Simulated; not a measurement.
## EuZn2As2: which magnetic order is lowest

Does EuZn2As2 prefer parallel or opposed moments?

Program: an electronic-structure code. Level of theory: PBE with U = 3.6 eV on Eu f; plane-wave spin-polarised DFT, collinear, default PAW files, self-consistent single point. Results are calculated unless marked as measured.

**What experiment says.**

For EuZn2As2, trigonal (single crystal from Sn flux, 2 K), “Canted antiferromagnetic order in EuZn2As2 single crystals” (2022, pmc:9427830) gives, by VSM magnetization: moment (saturation moment per Eu) 7 μB [field-saturated moment, given as a rounded value matching the Eu2+ expectation].

Report form: the programs' logs are mostly left out.

### Step 1. The structure

It takes space group P-3m1 (No. 164, trigonal). The conventional cell has a = 4.207 Å, b = 4.207 Å, c = 7.088 Å, α = 90.00°, β = 90.00°, γ = 120.00°. Nearest to Eu lie 6 As at 3.08 Å. Nearest to Zn lie 4 As at 2.53 to 2.59 Å. Nearest to As lie 4 Zn at 2.53 to 2.59 Å and 3 Eu at 3.08 Å. Farther neighbours are not listed.

### Step 2. Start 1: ferro +

The first start has every moment pointing the same way.

The input, input.yaml:

```yaml
crystal:
  lattice:
    - [4.2070070711, 0.0, 0.0]
    - [-2.1035035355, 3.6433749974, 0.0]
    - [0.0, 0.0, 7.0875974526]
  atoms:
    - { symbol: Eu, position: [0.0, 0.0, 0.0], spin: 7.0 }
    - { symbol: Zn, position: [0.66666667, 0.33333333, 0.36750673] }
    - { symbol: Zn, position: [0.33333333, 0.66666667, 0.63249327] }
    - { symbol: As, position: [0.66666667, 0.33333333, 0.73305313] }
    - { symbol: As, position: [0.33333333, 0.66666667, 0.26694687] }
magnetization:
  spin_polarized: true
kpoints:
  mp_grid: { grid: [10, 10, 6] }
hamiltonian:
  xc: pbe
  hubbard:
    sites: [{ species: Eu, l: f, u_eff: 3.6 }]
    projectors: ortho-atomic
scf:
  occupations: { method: fermi_dirac, width: 0.15 }
  lower_state_search: "off"
checkpoint:
  write: ground.run
  compress: false
  write_wavefunctions: false
  write_every: 100000
```

Started as:

```sh
$ dft run input.yaml --threads 4 --pin off --max-ram 8192MiB --backend cpu --events-out ev --progress --plain --runs-dir out
```

It took 27 s on 4 threads of Arm Neoverse V2, shared host; peak memory 0.93 GiB; 1.7 min of CPU time.

Site moment by atom:

```
atom  site moment (μB)
 Eu1              6.86
 Zn2              0.00
 Zn3              0.00
 As4             -0.03
 As5             -0.03
```

The run ends ferromagnetic, with moments up to 6.86 μB.

### Step 3. Start 2: antiferro q=(0,1/2,0) +−

Wavevectors q are in fractions of the reciprocal vectors of the first cell as typed.

Opposed moments come next; the k mesh has the same density, so that energies compare.

The cell is doubled to 10 atoms to hold this order.

input.yaml, the sections that differ from step 2:

```yaml
crystal:
  lattice:
    - [4.2070070711, 0.0, 0.0]
    - [-4.207007071, 7.2867499948, 0.0]
    - [0.0, 0.0, 7.0875974526]
  atoms:
    - { symbol: Eu, position: [0.0, 0.0, 0.0], spin: 7.0 }
    - { symbol: Eu, position: [0.0, 0.5, 0.0], spin: -7.0 }
    - { symbol: Zn, position: [0.66666667, 0.166666665, 0.36750673] }
    - { symbol: Zn, position: [0.66666667, 0.666666665, 0.36750673] }
    - { symbol: Zn, position: [0.33333333, 0.333333335, 0.63249327] }
    - { symbol: Zn, position: [0.33333333, 0.833333335, 0.63249327] }
    - { symbol: As, position: [0.66666667, 0.166666665, 0.73305313] }
    - { symbol: As, position: [0.66666667, 0.666666665, 0.73305313] }
    - { symbol: As, position: [0.33333333, 0.333333335, 0.26694687] }
    - { symbol: As, position: [0.33333333, 0.833333335, 0.26694687] }
kpoints:
  mp_grid: { grid: [10, 5, 6] }
# magnetization, hamiltonian, scf, checkpoint: as in step 2
```

Wall time 74 s (4 threads); peak memory 3 GiB.

Site moment by atom:

```
atom  site moment (μB)
 Eu1              6.86
 Eu2             -6.86
 Zn3              0.00
 Zn4              0.00
 Zn5              0.00
 Zn6              0.00
 As7              0.00
 As8              0.00
 As9              0.00
As10              0.00
```

The run ends antiferromagnetic, with moments up to 6.86 μB, 1.51 meV an atom above the first run in free energy.

### Step 4. The states side by side

Lowest of the starts tried; no proof of the ground state. Ranking, by row:

```
             typed order        final state  order kept  energy over the lowest (meV an atom)  energy (meV a magnetic atom)  largest moment (μB)  net moment (μB a cell)  atoms
                 ferro +      ferromagnetic         yes                                     0                             0                6.863                   6.986      5
antiferro q=(0,1/2,0) +-  antiferromagnetic         yes                                 1.512                          7.56                6.861                       0     10
```

### Step 5. Results

| Item | Value |
| --- | --- |
| lowest state found | ferromagnetic (typed ferro +) |
| largest site moment in that state | 6.86 μB |
| net moment a cell in that state | 6.99 μB |
| next state | antiferromagnetic, 7.56 meV a magnetic atom higher |

What this shows: Of the runs that finished, the ferromagnetic state from the start «ferro +» lies lowest, with moments up to 6.86 μB, 7.6 meV a magnetic atom below the next, an antiferromagnetic state. The moments on Eu change by no more than 1 % between the orders, so they keep their size.

To bear in mind: Only free energies at a smearing of 0.15 eV are compared; with states at the Fermi level the differences shift at zero width. Only 2 distinct end states were reached, which is no proof of the ground state: further patterns and wavevectors are not in the ranking. Computed site moments are spin alone, and a bulk measurement is set against the net moment of the parallel state; measured ones hold the orbital part as well. The cell is a computed entry of a database, at its computed volume; whether it is the phase that this substance takes at low temperature was not checked, so the results belong to this structure alone. The program's own search for lower states was off in the run that this rests on. The 4f shell is half filled, so it carries no orbital moment to first order.

Computed beside measured:

```
                                     quantity  measured  PBE with U = 3.6 eV on Eu f
moment (net of the parallel state, a Eu) (μB)         7                6.99 (-0.2 %)
```

Measured values from pmc:9427830 (2022).

Verdict: The moment is off by -0.2 %. No cell relaxation is part of this session.

[Logs and program files are shortened in this print: banners, set-up blocks, solver, clock and traceback lines can be left out without a mark of their own.]

[Logs are printed without paths, hosts, clocks, repeated set-up lines and the standing remarks that a program may print on its own settings, such as how far it seeks lower states.]

[Hosts, paths, dates, database ids (printed as entryN), source tags and the programs' standing remarks are cut or masked in the printed files.]

[Where a cell is said to come from a database of computed structures, the database is the Materials Project.]
